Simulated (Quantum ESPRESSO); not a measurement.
# BeS (F-43m): a volume series of phonon spectra, part 2 of 9

Which modes of BeS drive its thermal expansion?

What experiment has found for this phase:
- heat capacity C_P per formula unit 34.2 J/mol/K and bulk modulus 105 GPa near room temperature (given in “High-Throughput Prediction of Finite-Temperature Properties using the Quasi-Harmonic Approximation”, 2016, arXiv:1603.06924)

Quantum ESPRESSO 7.5; DFT PBE+D3(BJ), scalar-relativistic, plane waves, GBRV ultrasoft pseudopotentials.

So far. Step 2 (Probe on a coarse mesh): The start is under -1.9 GPa at this level and looks like an insulator or semiconductor on this mesh.

The database entry behind the starting cell differs from later determinations by our own check (0.1 to 0.3 % short, probably kX units), so it need not match the best structure at ambient conditions.

### 3. Relaxation

The vibrations must be taken about the equilibrium of this functional, not about the starting cell, so the structure is relaxed.

File relax.in:

```
 &control
    calculation='vc-relax',
    prefix='x',
    outdir='./tmp',
    pseudo_dir='./pseudo',
    tprnfor=.true.,
    tstress=.true.,
    forc_conv_thr=2.0d-05,
    etot_conv_thr=1.0d-07,
    nstep=40,
 /
 &system
    ibrav=0,
    nat=2,
    ntyp=2,
    ecutwfc=45.0,
    ecutrho=270.0,
    occupations='fixed',
    nbnd=7,
    vdw_corr='grimme-d3',
    dftd3_version=4,
    dftd3_threebody=.false.,
 /
 &electrons
    conv_thr=1.0d-11,
    mixing_beta=0.7,
    electron_maxstep=100,
 /
 &ions
 /
 &cell
    press_conv_thr=0.1,
 /
ATOMIC_SPECIES
 Be      9.0122  Be.upf
 S      32.0600  S.upf
CELL_PARAMETERS angstrom
     0.000000000    2.425000000    2.425000000
     2.425000000    0.000000000    2.425000000
     2.425000000    2.425000000    0.000000000
ATOMIC_POSITIONS crystal
 Be     0.000000000   0.000000000   0.000000000
 S      0.250000000   0.250000000   0.250000000
K_POINTS automatic
 8 8 8 0 0 0
```

Command:

```sh
$ OMP_NUM_THREADS=1 mpirun -n 8 pw.x -nk 8 -in relax.in > relax.out
```

The program printed:

```text
[banner, memory and clock lines left out]
Program PWSCF v.7.5

     Message from routine setup:
     using ibrav=0 with symmetry is DISCOURAGED, use correct ibrav instead

     G-vector sticks info

     bravais-lattice index     =            0
     lattice parameter (alat)  =       6.4808  a.u.
     unit-cell volume          =     192.4695 (a.u.)^3
     number of atoms/cell      =            2
     number of atomic types    =            2
     number of electrons       =        10.00
     number of Kohn-Sham states=            7
     kinetic-energy cutoff     =      45.0000  Ry
     charge density cutoff     =     270.0000  Ry
     scf convergence threshold =      1.0E-11
     mixing beta               =       0.7000
     number of iterations used =            8  plain     mixing
     energy convergence thresh.=      1.0E-07
     force convergence thresh. =      2.0E-05
     press convergence thresh. =      1.0E-01
     Exchange-correlation=  SLA  PW   PBX  PBC
                           (   1   4   3   4   0   0   0)
     nstep                     =           40

     celldm(1)=   6.480755  celldm(2)=   0.000000  celldm(3)=   0.000000
     celldm(4)=   0.000000  celldm(5)=   0.000000  celldm(6)=   0.000000

     crystal axes: (cart. coord. in units of alat)
               a(1) = (   0.000000   0.707107   0.707107 )
               a(2) = (   0.707107   0.000000   0.707107 )
               a(3) = (   0.707107   0.707107   0.000000 )

     reciprocal axes: (cart. coord. in units 2 pi/alat)
               b(1) = ( -0.707107  0.707107  0.707107 )
               b(2) = (  0.707107 -0.707107  0.707107 )
               b(3) = (  0.707107  0.707107 -0.707107 )

     PseudoPot. # 1 for Be read from file:
     ./pseudo/Be.upf
     Pseudo is Ultrasoft, Zval =  4.0
     Using radial grid of  769 points,  6 beta functions with:
                l(1) =   0
                l(2) =   0
                l(3) =   0
                l(4) =   1
                l(5) =   1
                l(6) =   2
     Q(r) pseudized with 10 coefficients,  rinner =    1.000   1.000   1.000
                                                       1.000   1.000

     PseudoPot. # 2 for S  read from file:
     ./pseudo/S.upf
     Pseudo is Ultrasoft + core correction, Zval =  6.0
     Using radial grid of  907 points,  6 beta functions with:
                l(1) =   0
                l(2) =   0
                l(3) =   1
                l(4) =   1
                l(5) =   2
                l(6) =   2
     Q(r) pseudized with  8 coefficients,  rinner =    1.300   1.300   1.300
                                                       1.300   1.300

     atomic species   valence    mass     pseudopotential
     Be                4.00     9.01220     Be( 1.00)
     S                 6.00    32.06000     S ( 1.00)

     24 Sym. Ops. (no inversion) found

   Cartesian axes

     site n.     atom                  positions (alat units)
         1        Be     tau(   1) = (   0.0000000   0.0000000   0.0000000  )
         2        S      tau(   2) = (   0.3535534   0.3535534   0.3535534  )

     DFT-D3 Dispersion Correction (no 3-body):
       Reference C6 values for interpolation:

         atom   Coordination number   C6
         Be         0.000           514.97
         Be         0.981           271.69
         Be         1.970           110.27
         S          0.000           268.01
         S          0.995           261.99
         S          1.990           251.62

       Values used:

         atom   Coordination number  R0_AB[au]  C6      C8
         Be         4.143            2.927    110.27   4913.22
         S          4.412            3.128    251.62  12327.25

         Molecular C6 ( Ry / a.u.^6 ) =       690.68

     number of k points=    29
                       cart. coord. in units 2pi/alat
        k(    1) = (   0.0000000   0.0000000   0.0000000), wk =   0.0039062
        k(    2) = (   0.0883883   0.0883883  -0.0883883), wk =   0.0312500
        k(    3) = (   0.1767767   0.1767767  -0.1767767), wk =   0.0312500
        k(    4) = (   0.2651650   0.2651650  -0.2651650), wk =   0.0312500
        k(    5) = (  -0.3535534  -0.3535534   0.3535534), wk =   0.0156250
        k(    6) = (   0.1767767   0.0000000   0.0000000), wk =   0.0234375
        k(    7) = (   0.2651650   0.0883883  -0.0883883), wk =   0.0937500
        k(    8) = (   0.3535534   0.1767767  -0.1767767), wk =   0.0937500
        k(    9) = (  -0.2651650  -0.4419417   0.4419417), wk =   0.0937500
        k(   10) = (  -0.1767767  -0.3535534   0.3535534), wk =   0.0937500
        k(   11) = (  -0.0883883  -0.2651650   0.2651650), wk =   0.0937500
        k(   12) = (   0.0000000  -0.1767767   0.1767767), wk =   0.0468750
        k(   13) = (   0.3535534   0.0000000   0.0000000), wk =   0.0234375
        k(   14) = (   0.4419417   0.0883883  -0.0883883), wk =   0.0937500
        k(   15) = (  -0.1767767  -0.5303301   0.5303301), wk =   0.0937500
        k(   16) = (  -0.0883883  -0.4419417   0.4419417), wk =   0.0937500
[...]
Dense  grid:    14331 G-vectors     FFT dimensions: (  36,  36,  36)

     Smooth grid:     7799 G-vectors     FFT dimensions: (  27,  27,  27)

     Initial potential from superposition of free atoms

     starting charge       9.9998, renormalised to      10.0000
     Starting wfcs are    9 randomized atomic wfcs

     per-process dynamical memory:    26.1 Mb

     Self-consistent Calculation

     iteration #  1     ecut=    45.00 Ry     beta= 0.70
     Davidson diagonalization with overlap
     ethr =  1.00E-02,  avg # of iterations =  3.6

     Threshold (ethr) on eigenvalues was too large:
     Diagonalizing with lowered threshold

     Davidson diagonalization with overlap
     ethr =  4.22E-04,  avg # of iterations =  2.3

     total energy              =     -52.54190294 Ry
     estimated scf accuracy    <       0.04361698 Ry

     iteration #  2     ecut=    45.00 Ry     beta= 0.70
     Davidson diagonalization with overlap
     ethr =  4.36E-04,  avg # of iterations =  2.0

     total energy              =     -52.54576613 Ry
     estimated scf accuracy    <       0.00244720 Ry

     iteration #  3     ecut=    45.00 Ry     beta= 0.70
     Davidson diagonalization with overlap
     ethr =  2.45E-05,  avg # of iterations =  4.3

     total energy              =     -52.54614274 Ry
     estimated scf accuracy    <       0.00013643 Ry

     iteration #  4     ecut=    45.00 Ry     beta= 0.70
     Davidson diagonalization with overlap
     ethr =  1.36E-06,  avg # of iterations =  4.2

     total energy              =     -52.54617511 Ry
[...]
1.300   1.300

     atomic species   valence    mass     pseudopotential
     Be                4.00     9.01220     Be( 1.00)
     S                 6.00    32.06000     S ( 1.00)

     24 Sym. Ops. (no inversion) found

   Cartesian axes

     site n.     atom                  positions (alat units)
         1        Be     tau(   1) = (  -0.0000000   0.0000000   0.0000000  )
         2        S      tau(   2) = (   0.3511658   0.3511658   0.3511658  )

     DFT-D3 Dispersion Correction (no 3-body):
       Reference C6 values for interpolation:

         atom   Coordination number   C6
         Be         0.000           514.97
         Be         0.981           271.69
         Be         1.970           110.27
         S          0.000           268.01
         S          0.995           261.99
         S          1.990           251.62

       Values used:

         atom   Coordination number  R0_AB[au]  C6      C8
         Be         4.170            2.927    110.27   4913.22
         S          4.463            3.128    251.62  12327.25

         Molecular C6 ( Ry / a.u.^6 ) =       690.68

     number of k points=    29
                       cart. coord. in units 2pi/alat
[...]
k(   22) = (   0.3559572   0.1779786  -0.0000000), wk =   0.0937500
        k(   23) = (  -0.2669679  -0.4449466   0.6229252), wk =   0.1875000
        k(   24) = (  -0.1779786  -0.3559572   0.5339359), wk =   0.0937500
        k(   25) = (  -0.1779786  -0.5339359   0.7119145), wk =   0.0937500
        k(   26) = (  -0.0889893  -0.4449466   0.6229252), wk =   0.1875000
        k(   27) = (   0.0000000  -0.3559572   0.5339359), wk =   0.0937500
        k(   28) = (  -0.7119145   0.1779786   0.0000000), wk =   0.0468750
        k(   29) = (  -0.7119145   0.3559572   0.0000000), wk =   0.0234375

     Dense  grid:    14163 G-vectors     FFT dimensions: (  36,  36,  36)

     Smooth grid:     7727 G-vectors     FFT dimensions: (  27,  27,  27)

     Initial potential from superposition of free atoms

     starting charge       9.9998, renormalised to      10.0000
     Starting wfcs are    9 randomized atomic wfcs

     per-process dynamical memory:    32.5 Mb

     Self-consistent Calculation

[...]
c_bands:  1 eigenvalues not converged
     c_bands:  1 eigenvalues not converged
[...]
total energy              =     -52.54643584 Ry
[...]
iteration #  6     ecut=    45.00 Ry     beta= 0.70
     Davidson diagonalization with overlap
     ethr =  4.89E-09,  avg # of iterations =  3.4

     total energy              =     -52.54643604 Ry
     estimated scf accuracy    <       0.00000038 Ry

     iteration #  7     ecut=    45.00 Ry     beta= 0.70
     Davidson diagonalization with overlap
     ethr =  3.80E-09,  avg # of iterations =  2.0

     total energy              =     -52.54643610 Ry
     estimated scf accuracy    <          1.9E-09 Ry

     iteration #  8     ecut=    45.00 Ry     beta= 0.70
     Davidson diagonalization with overlap
     ethr =  1.90E-11,  avg # of iterations =  5.1

     total energy              =     -52.54643610 Ry
     estimated scf accuracy    <          2.5E-09 Ry

     iteration #  9     ecut=    45.00 Ry     beta= 0.70
     Davidson diagonalization with overlap
     ethr =  1.90E-11,  avg # of iterations =  2.0

     total energy              =     -52.54643610 Ry
     estimated scf accuracy    <          1.8E-10 Ry

     iteration # 10     ecut=    45.00 Ry     beta= 0.70
     Davidson diagonalization with overlap
     ethr =  1.79E-12,  avg # of iterations =  3.5

     total energy              =     -52.54643610 Ry
     estimated scf accuracy    <          7.8E-11 Ry

     iteration # 11     ecut=    45.00 Ry     beta= 0.70
     Davidson diagonalization with overlap
     ethr =  7.78E-13,  avg # of iterations =  1.4

     total energy              =     -52.54643610 Ry
     estimated scf accuracy    <          1.1E-11 Ry

     iteration # 12     ecut=    45.00 Ry     beta= 0.70
     Davidson diagonalization with overlap
     ethr =  1.09E-13,  avg # of iterations =  3.5

     total energy              =     -52.54643610 Ry
     estimated scf accuracy    <          4.0E-13 Ry

     iteration # 13     ecut=    45.00 Ry     beta= 0.70
     Davidson diagonalization with overlap
     ethr =  1.00E-13,  avg # of iterations =  1.0

     End of self-consistent calculation

          k = 0.0000 0.0000 0.0000 (   941 PWs)   bands (ev):

[...]
k = 0.2670 0.2670-0.2670 (   950 PWs)   bands (ev):

[...]
k = 0.1780 0.0000-0.0000 (   945 PWs)   bands (ev):

[...]
k = 0.2670 0.0890-0.0890 (   955 PWs)   bands (ev):

[...]
k = 0.3560 0.1780-0.1780 (   964 PWs)   bands (ev):

[...]
k = 0.0000-0.1780 0.1780 (   953 PWs)   bands (ev):

[...]
k = 0.3560 0.0000-0.0000 (   982 PWs)   bands (ev):

[...]
k = 0.4449 0.0890-0.0890 (   968 PWs)   bands (ev):

[...]
k =-0.0890-0.4449 0.4449 (   965 PWs)   bands (ev):

[...]
k = 0.0000-0.3560 0.3560 (   959 PWs)   bands (ev):

[...]
k = 0.5339 0.0000-0.0000 (   970 PWs)   bands (ev):

[...]
k =-0.0890-0.6229 0.6229 (   967 PWs)   bands (ev):

[...]
k =-0.0000-0.5339 0.5339 (   967 PWs)   bands (ev):

[...]
k =-0.7119-0.0000 0.0000 (   982 PWs)   bands (ev):

[...]
k = 0.3560 0.1780-0.0000 (   961 PWs)   bands (ev):

   -92.9905  -6.9824   2.1478   3.5458   4.5986  11.2775  13.0653

          k =-0.2670-0.4449 0.6229 (   960 PWs)   bands (ev):

   -92.9904  -6.4158   0.9523   3.0047   4.1125  11.7478  12.5882

          k =-0.1780-0.3560 0.5339 (   960 PWs)   bands (ev):

   -92.9904  -6.1289   0.3781   2.9118   3.8590  11.8250  12.3793

          k =-0.1780-0.5339 0.7119 (   952 PWs)   bands (ev):

   -92.9904  -6.2118   1.2171   2.7946   3.2698  10.4712  12.0300

          k =-0.0890-0.4449 0.6229 (   962 PWs)   bands (ev):

   -92.9904  -5.9085   0.9946   2.0192   3.0783  11.0973  13.3544

          k = 0.0000-0.3560 0.5339 (   962 PWs)   bands (ev):

   -92.9904  -6.0088   1.0580   1.8656   3.4822  11.6964  13.3731

          k =-0.7119 0.1780 0.0000 (   968 PWs)   bands (ev):

   -92.9904  -5.8236   0.8769   2.5415   2.6399  10.0759  11.6948

          k =-0.7119 0.3560 0.0000 (   952 PWs)   bands (ev):

   -92.9904  -5.7938   1.4230   1.7756   2.3076  12.2248  13.8126

     highest occupied, lowest unoccupied level (ev):     5.7478    8.8142

!    total energy              =     -52.54643610 Ry
     estimated scf accuracy    <          3.0E-15 Ry

     The total energy is the sum of the following terms:
     one-electron contribution =     -16.41085361 Ry
     hartree contribution      =       7.92884946 Ry
     xc contribution           =     -13.60092359 Ry
     ewald contribution        =     -30.41824841 Ry
     DFT-D3 Dispersion         =      -0.04525995 Ry

     convergence has been achieved in  13 iterations

     Forces acting on atoms (cartesian axes, Ry/au):

     atom    1 type  1   force =    -0.00000000    0.00000000   -0.00000000
     atom    2 type  2   force =     0.00000000   -0.00000000    0.00000000

     Total force =     0.000000     Total SCF correction =     0.000000

     Computing stress (Cartesian axis) and pressure

          total   stress  (Ry/bohr**3)                   (kbar)     P=       -0.07
  -0.00000045  -0.00000000   0.00000000           -0.07       -0.00        0.00
  -0.00000000  -0.00000045   0.00000000           -0.00       -0.07        0.00
   0.00000000   0.00000000  -0.00000045            0.00        0.00       -0.07

     XML data file, charge density, pseudopotentials, collected wavefunctions
```

Elapsed: 6.6 s, on 8 MPI ranks of Arm Neoverse V1, shared host.

Relaxation path:

| step | energy less that of the first step (eV) | largest force (eV/Å) | volume (Å³) |
| --- | --- | --- | --- |
| 1 | 0.0000 | 0.0000 | 28.52 |
| 2 | -0.0027 | 0.0000 | 28.24 |
| 3 | -0.0036 | 0.0000 | 27.94 |
| 4 | -0.0036 | 0.0000 | 27.95 |
| 5 | -0.0035 | 0.0000 | 27.95 |

| conventional cell, symmetrised | before | after | change |
| --- | --- | --- | --- |
| a (Å) | 4.850 | 4.817 | -0.7 % |
| b (Å) | 4.850 | 4.817 | -0.7 % |
| c (Å) | 4.850 | 4.817 | -0.7 % |
| volume (Å³/atom) | 14.26 | 13.97 | -2.0 % |

The relaxed structure:

```
Be S
1.0
     0.00000    2.40862    2.40862
     2.40862    0.00000    2.40862
     2.40862    2.40862    0.00000
Be S
1 1
Direct
  0.00000 0.00000 0.00000
  0.25000 0.25000 0.25000
```

Numbers from this step:

```
volume per atom   : 13.97 Å³
pressure          : -0.007000 GPa
gap on the k-mesh : 3.066 eV
```

After the last step pw.x solved the final cell once more on a basis chosen for it, which moves the energy without moving the atoms.

(Part 2 of 9 ends here.)

[Logs are printed without paths, hosts, clocks, repeated set-up lines and the standing remarks that a program may print on its own settings, such as how far it seeks lower states.]

[Hosts, paths, dates, database ids (printed as entryN), source tags and the programs' standing remarks are cut or masked in the printed files.]

[A step with changed settings may run another functional than the one named; its input shows which.]

[Of the runs on displaced cells, only some may be shown.]
